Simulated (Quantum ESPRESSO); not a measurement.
# Bands by layer and vacuum level of the (110) face of bcc K (4-atom slab)

Wanted: the bands by layer, the work function or ionisation potential, and valence spectra of the (110) face of bcc K (4-atom slab).

Program: Quantum ESPRESSO 7.5. Level of theory: DFT, PBEsol, plane waves, ultrasoft GBRV pseudopotentials, scalar-relativistic. Results are calculated unless marked as measured.

### Step 1. Set-up

The cell holds 4 atoms: 4 K. Cell: a = 4.525 Å, b = 7.389 Å, c = 24.084 Å, α = 90.0°, β = 90.0°, γ = 144.7°. It derives from K. How the cell was made: stoichiometric; both faces alike. Regions: L1, 1 atom (1 K); L2, 1 atom (1 K); L3, 1 atom (1 K); rest, 1 atom (1 K). Vacuum lies along c.

### Step 2. Relaxation

The cut or typed positions aren't at rest, and spectra shift with geometry, so the relaxation comes first. 2 atoms are held to stand for the bulk.

The input, relax.in:

```
&control
  calculation = 'relax'
  prefix = 'pes'
  outdir = './tmp'
  pseudo_dir = './pp'
  tprnfor = .true.
  nstep = 45
  forc_conv_thr = 0.00117
/
&system
  ibrav = 0
  nat = 4
  ntyp = 1
  ecutwfc = 40.0
  ecutrho = 200.0
  occupations = 'smearing'
  nbnd = 26
  smearing = 'fd'
  degauss = 0.00367
/
&electrons
  conv_thr = 2.4e-08
  mixing_beta = 0.3
  electron_maxstep = 120
  mixing_mode = 'local-TF'
/
&ions
/
ATOMIC_SPECIES
K 39.0983 k_pbesol_v1.4.uspp.F.UPF
CELL_PARAMETERS angstrom
 4.524982735 0.000000000 0.000000000
 -6.033310313 4.266194635 0.000000000
 0.000000000 0.000000000 24.083898795
ATOMIC_POSITIONS crystal
K 1.000000000 1.000000000 0.730110143
K 1.000000000 0.500000000 0.576703381 0 0 0
K 1.000000000 1.000000000 0.423296619 0 0 0
K 1.000000000 0.500000000 0.269889857
K_POINTS automatic
12 12 1 0 0 0
```

Launch:

```console
> OMP_NUM_THREADS=1 mpirun -n 4 pw.x -nk 4 -in relax.in > relax.out
```

The log of the run:

```text
Program PWSCF v.7.5 starts

     This program is part of the open-source Quantum ESPRESSO suite
     for quantum simulation of materials; please cite
         "P. Giannozzi et al., J. Phys.:Condens. Matter 21 395502 (2009);
         "P. Giannozzi et al., J. Phys.:Condens. Matter 29 465901 (2017);
         "P. Giannozzi et al., J. Chem. Phys. 152 154105 (2020);
          URL
     in publications or presentations arising from this work. More details at

     Parallel version (MPI & OpenMP), running on       4 processor cores
     Number of MPI processes:                 4
     Threads/MPI process:                     1

     MPI processes distributed on     1 nodes
     20390 MiB available memory on the printing compute node when the environment starts

     Current dimensions of program PWSCF are:
     Max number of different atomic species (ntypx) = 10
     Max number of k-points (npk) =  40000
     Max angular momentum in pseudopotentials (lmaxx) =  4
     Message from routine setup:
     using ibrav=0 with symmetry is DISCOURAGED, use correct ibrav instead

     K-points division:     npool     =       4
     Subspace diagonalization in iterative solution of the eigenvalue problem:
     a serial algorithm will be used

     G-vector sticks info
     --------------------
     sticks:   dense  smooth     PW     G-vecs:    dense   smooth      PW
     Sum        1105     875    283               149973   107141   20523

     Using Slab Decomposition

     bravais-lattice index     =            0
     lattice parameter (alat)  =       8.5510  a.u.
     unit-cell volume          =    3137.4801 (a.u.)^3
     number of atoms/cell      =            4
     number of atomic types    =            1
     number of electrons       =        36.00
     number of Kohn-Sham states=           26
     kinetic-energy cutoff     =      40.0000  Ry
     charge density cutoff     =     200.0000  Ry
     scf convergence threshold =      2.4E-08
     mixing beta               =       0.3000
     number of iterations used =            8  local-TF  mixing
     energy convergence thresh.=      1.0E-04
     force convergence thresh. =      1.2E-03
     Exchange-correlation= SLA  PW   PSX  PSC
                           (   1   4  10   8   0   0   0)
     nstep                     =           45

     celldm(1)=   8.550978  celldm(2)=   0.000000  celldm(3)=   0.000000
     celldm(4)=   0.000000  celldm(5)=   0.000000  celldm(6)=   0.000000

     crystal axes: (cart. coord. in units of alat)
               a(1) = (   1.000000   0.000000   0.000000 )
               a(2) = (  -1.333333   0.942809   0.000000 )
               a(3) = (   0.000000   0.000000   5.322429 )

     reciprocal axes: (cart. coord. in units 2 pi/alat)
               b(1) = (  1.000000  1.414214 -0.000000 )
               b(2) = (  0.000000  1.060660  0.000000 )
               b(3) = (  0.000000 -0.000000  0.187884 )

     PseudoPot. # 1 for K  read from file:
     ./pp/k_pbesol_v1.4.uspp.F.UPF
     Pseudo is Ultrasoft + core correction, Zval =  9.0
     Generated by new atomic code, or converted to UPF format
     Using radial grid of  841 points,  6 beta functions with:
                l(1) =   0
                l(2) =   0
                l(3) =   1
                l(4) =   1
                l(5) =   2
                l(6) =   2
     Q(r) pseudized with  6 coefficients,  rinner =    1.500   1.500   1.500
                                                       1.500   1.500

     atomic species   valence    mass     pseudopotential
     K                 9.00    39.09830     K ( 1.00)

      4 Sym. Ops., with inversion, found ( 2 have fractional translation)

   Cartesian axes

     site n.     atom                  positions (alat units)
         1        K      tau(   1) = (  -0.3333333   0.9428090   3.8859593  )
         2        K      tau(   2) = (   0.3333333   0.4714045   3.0694627  )
         3        K      tau(   3) = (  -0.3333333   0.9428090   2.2529662  )
         4        K      tau(   4) = (   0.3333333   0.4714045   1.4364696  )

     number of k points=    74  Fermi-Dirac smearing, width (Ry)=  0.0037
                       cart. coord. in units 2pi/alat
        k(    1) = (   0.0000000   0.0000000   0.0000000), wk =   0.0138889
        k(    2) = (   0.0000000   0.0883883   0.0000000), wk =   0.0277778
        k(    3) = (   0.0000000   0.1767767   0.0000000), wk =   0.0277778
        k(    4) = (   0.0000000   0.2651650   0.0000000), wk =   0.0277778
        k(    5) = (   0.0000000   0.3535534   0.0000000), wk =   0.0277778
        k(    6) = (   0.0000000   0.4419417   0.0000000), wk =   0.0277778
        k(    7) = (   0.0000000  -0.5303301   0.0000000), wk =   0.0138889
        k(    8) = (   0.0833333   0.1178511   0.0000000), wk =   0.0277778
        k(    9) = (   0.0833333   0.2062395   0.0000000), wk =   0.0277778
        k(   10) = (   0.0833333   0.2946278   0.0000000), wk =   0.0277778
        k(   11) = (   0.0833333   0.3830162   0.0000000), wk =   0.0277778
        k(   12) = (   0.0833333   0.4714045   0.0000000), wk =   0.0277778
        k(   13) = (   0.0833333   0.5597929   0.0000000), wk =   0.0277778
        k(   14) = (   0.0833333  -0.4124790   0.0000000), wk =   0.0277778
        k(   15) = (   0.0833333  -0.3240906   0.0000000), wk =   0.0277778
        k(   16) = (   0.0833333  -0.2357023   0.0000000), wk =   0.0277778
[...]
k(   67) = (   0.4166667   0.5008673   0.0000000), wk =   0.0277778
        k(   68) = (  -0.5000000  -0.7071068   0.0000000), wk =   0.0138889
        k(   69) = (  -0.5000000  -0.6187184   0.0000000), wk =   0.0277778
        k(   70) = (  -0.5000000  -0.5303301   0.0000000), wk =   0.0277778
        k(   71) = (  -0.5000000  -0.4419417   0.0000000), wk =   0.0277778
        k(   72) = (  -0.5000000  -0.3535534   0.0000000), wk =   0.0277778
        k(   73) = (  -0.5000000  -0.2651650   0.0000000), wk =   0.0277778
        k(   74) = (  -0.5000000  -1.2374369   0.0000000), wk =   0.0138889

     Dense  grid:   149973 G-vectors     FFT dimensions: (  40,  64, 216)

     Smooth grid:   107141 G-vectors     FFT dimensions: (  36,  60, 192)

     Estimated max dynamical RAM per process >     335.51 MB

     Estimated total dynamical RAM >       1.20 GB

     Initial potential from superposition of free atoms

     starting charge      33.9853, renormalised to      36.0000

     negative rho (up, down):  1.115E-04 0.000E+00
     Starting wfcs are   32 randomized atomic wfcs

     total cpu time spent up to now is        7.6 secs

[...]
-1.7174  -1.3450  -0.7215   0.0676   0.9548   1.6356   2.1784   3.1561
     3.2402   3.4095

          k = 0.0000 0.1768 0.0000 ( 13415 PWs)   bands (ev):

   -31.9056 -31.9056 -31.6834 -31.6813 -15.4567 -15.4566 -15.4201 -15.4200
   -15.4060 -15.4060 -15.2362 -15.2173 -15.2041 -15.1989 -15.1930 -15.1908
    -1.5218  -1.1535  -0.5351   0.2489   1.0760   1.7811   2.3102   3.0247
     3.1273   3.3036

          k = 0.0000 0.2652 0.0000 ( 13428 PWs)   bands (ev):

   -31.9050 -31.9050 -31.6826 -31.6808 -15.4551 -15.4550 -15.4337 -15.4337
   -15.4068 -15.4067 -15.2358 -15.2287 -15.2145 -15.2014 -15.1940 -15.1917
    -1.2034  -0.8425  -0.2335   0.5402   1.2754   1.9681   2.4306   2.5114
     2.7443   3.0040

          k = 0.0000 0.3536 0.0000 ( 13411 PWs)   bands (ev):

   -31.9044 -31.9044 -31.6817 -31.6805 -15.4533 -15.4533 -15.4474 -15.4474
   -15.4072 -15.4072 -15.2413 -15.2407 -15.2184 -15.2048 -15.1935 -15.1922
    -0.7732  -0.4241   0.1696   0.9264   1.5482   1.6744   1.9508   2.3935
     2.4895   2.8967

          k = 0.0000 0.4419 0.0000 ( 13406 PWs)   bands (ev):

   -31.9040 -31.9040 -31.6810 -31.6803 -15.4575 -15.4574 -15.4520 -15.4520
[...]
2.5184   2.7045

          k = 0.0000-0.5303 0.0000 ( 13430 PWs)   bands (ev):

[...]
2.3765   2.3765

          k = 0.0833 0.1179 0.0000 ( 13424 PWs)   bands (ev):

[...]
3.1950   3.2642

          k = 0.0833 0.2062 0.0000 ( 13397 PWs)   bands (ev):

[...]
2.9415   3.2923

          k = 0.0833 0.2946 0.0000 ( 13411 PWs)   bands (ev):

[...]
2.7132   2.8225

          k = 0.0833 0.3830 0.0000 ( 13428 PWs)   bands (ev):

[...]
2.5150   2.8815

          k = 0.0833 0.4714 0.0000 ( 13415 PWs)   bands (ev):

[...]
2.4048   2.6508

          k = 0.0833 0.5598 0.0000 ( 13431 PWs)   bands (ev):

[...]
2.3102   2.5437

          k = 0.0833-0.4125 0.0000 ( 13417 PWs)   bands (ev):

[...]
2.6881   2.7526

          k = 0.0833-0.3241 0.0000 ( 13423 PWs)   bands (ev):

[...]
2.6614   2.8924

          k = 0.0833-0.2357 0.0000 ( 13428 PWs)   bands (ev):

[...]
k = 0.0833-0.1473 0.0000 ( 13423 PWs)   bands (ev):

[...]
k = 0.0833-0.0589 0.0000 ( 13434 PWs)   bands (ev):

[...]
k = 0.0833 0.0295 0.0000 ( 13413 PWs)   bands (ev):

[...]
k = 0.1667 0.2357 0.0000 ( 13442 PWs)   bands (ev):

[...]
k = 0.1667 0.3241 0.0000 ( 13411 PWs)   bands (ev):

[...]
k = 0.1667 0.4125 0.0000 ( 13406 PWs)   bands (ev):

[...]
k = 0.1667-0.2946 0.0000 ( 13394 PWs)   bands (ev):

[...]
k = 0.1667-0.2062 0.0000 ( 13397 PWs)   bands (ev):

[...]
k = 0.1667-0.1179 0.0000 ( 13406 PWs)   bands (ev):

[...]
k = 0.1667-0.0295 0.0000 ( 13423 PWs)   bands (ev):

[...]
k = 0.2500-0.1768 0.0000 ( 13386 PWs)   bands (ev):

[...]
k = 0.2500-0.0884 0.0000 ( 13397 PWs)   bands (ev):

[...]
k = 0.2500-0.0000 0.0000 ( 13428 PWs)   bands (ev):

[...]
k = 0.3333-0.0589 0.0000 ( 13394 PWs)   bands (ev):

[...]
k = 0.4167 0.9428 0.0000 ( 13397 PWs)   bands (ev):

[...]
k = 0.4167 1.0312 0.0000 ( 13419 PWs)   bands (ev):

[...]
k = 0.4167 0.0589 0.0000 ( 13417 PWs)   bands (ev):

[...]
k = 0.4167 0.1473 0.0000 ( 13406 PWs)   bands (ev):

[...]
k = 0.4167 0.2357 0.0000 ( 13415 PWs)   bands (ev):

[...]
k = 0.4167 0.3241 0.0000 ( 13413 PWs)   bands (ev):

[...]
k = 0.4167 0.4125 0.0000 ( 13415 PWs)   bands (ev):

[...]
k = 0.4167 0.5009 0.0000 ( 13365 PWs)   bands (ev):

[...]
2.3834   2.4747

          k =-0.5000-0.7071 0.0000 ( 13252 PWs)   bands (ev):

[...]
2.3636   3.3607

          k =-0.5000-0.6187 0.0000 ( 13313 PWs)   bands (ev):

[...]
2.3519   3.0630

          k =-0.5000-0.5303 0.0000 ( 13359 PWs)   bands (ev):

[...]
2.2495   2.8678

          k =-0.5000-0.4419 0.0000 ( 13406 PWs)   bands (ev):

[...]
2.2813   2.8260

          k =-0.5000-0.3536 0.0000 ( 13407 PWs)   bands (ev):

[...]
-15.4185 -15.4184 -15.2498 -15.2497 -15.2198 -15.2111 -15.2023 -15.1995
     0.1502   0.4711   0.9591   1.0209   1.2543   1.6842   1.8120   2.1137
     2.3871   2.7701

          k =-0.5000-0.2652 0.0000 ( 13431 PWs)   bands (ev):

   -31.9037 -31.9037 -31.6806 -31.6801 -15.4606 -15.4606 -15.4514 -15.4513
   -15.4107 -15.4107 -15.2522 -15.2519 -15.2157 -15.2098 -15.1957 -15.1955
     0.2013   0.5120   0.6225   0.8982   1.0948   1.4462   1.7866   2.0472
     2.3103   2.5439

          k =-0.5000-1.2374 0.0000 ( 13430 PWs)   bands (ev):

   -31.9038 -31.9038 -31.6805 -31.6805 -15.4612 -15.4612 -15.4517 -15.4517
   -15.4077 -15.4077 -15.2529 -15.2529 -15.2124 -15.2124 -15.1929 -15.1929
     0.3582   0.3582   0.6624   0.6624   1.2261   1.2261   1.8972   1.8972
     2.3765   2.3767

     the Fermi energy is     0.2805 ev

!    total energy              =    -227.65594557 Ry
     estimated scf accuracy    <       0.00000002 Ry
     smearing contrib. (-TS)   =      -0.00198994 Ry
     internal energy E=F+TS    =    -227.65395563 Ry

     The total energy is F=E-TS. E is the sum of the following terms:
     one-electron contribution =    -438.94560755 Ry
     hartree contribution      =     218.72789321 Ry
     xc contribution           =     -35.31365812 Ry
     ewald contribution        =      27.87741682 Ry

     convergence has been achieved in  26 iterations

     negative rho (up, down):  1.610E-08 0.000E+00

     Forces acting on atoms (cartesian axes, Ry/au):

     atom    1 type  1   force =     0.00000000    0.00000000   -0.00059218
     atom    2 type  1   force =     0.00000000    0.00000000    0.00034898
     atom    3 type  1   force =     0.00000000    0.00000000   -0.00034898
     atom    4 type  1   force =     0.00000000    0.00000000    0.00059218

     Total force =     0.000837     Total SCF correction =     0.000121
     SCF correction compared to forces is large: reduce conv_thr to get better values

     BFGS Geometry Optimization
     Energy error            =      7.0E-07 Ry
     Gradient error          =      5.9E-04 Ry/Bohr

     bfgs converged in   1 scf cycles and   0 bfgs steps
     (criteria: energy <  1.0E-04 Ry, force <  1.2E-03 Ry/Bohr)

     End of BFGS Geometry Optimization

     Final energy             =    -227.6559455701 Ry
Begin final coordinates

ATOMIC_POSITIONS (crystal)
K                1.0000000000        1.0000000000        0.7301101430
K                1.0000000000        0.5000000000        0.5767033810    0   0   0
K                1.0000000000        1.0000000000        0.4232966190    0   0   0
K                1.0000000000        0.5000000000        0.2698898570
End final coordinates

     XML data file, charge density, pseudopotentials, collected wavefunctions

     Called by init_run:

     Called by electrons:

     Called by c_bands:

     Called by *egterg:

     Called by h_psi:
                                        0.00s GPU  (    2675 calls)

     General routines

     Parallel routines

=------------------------------------------------------------------------------=
   JOB DONE.
=------------------------------------------------------------------------------=
```

It took 9 min on 4 MPI ranks of Arm Neoverse V1, shared host; 36 min of CPU time.

Hardly anything moved in the relaxation; the energy changed by under 0.2 meV an atom.

This step gave:

```yaml
free_energy: -3097.4169 eV
fermi_energy: 0.2805 eV
```

[end of part 1 of 6]

[Logs are printed without paths, hosts, clocks, repeated set-up lines and the standing remarks that a program may print on its own settings, such as how far it seeks lower states.]

[Hosts, paths, dates, database ids (printed as entryN), source tags and the programs' standing remarks are cut or masked in the printed files.]

[Maps of the electrostatic potential energy from the unnamed code leave out the sawtooth potential of an applied field or a dipole correction, so their vacuum need not be flat; work functions include it.]
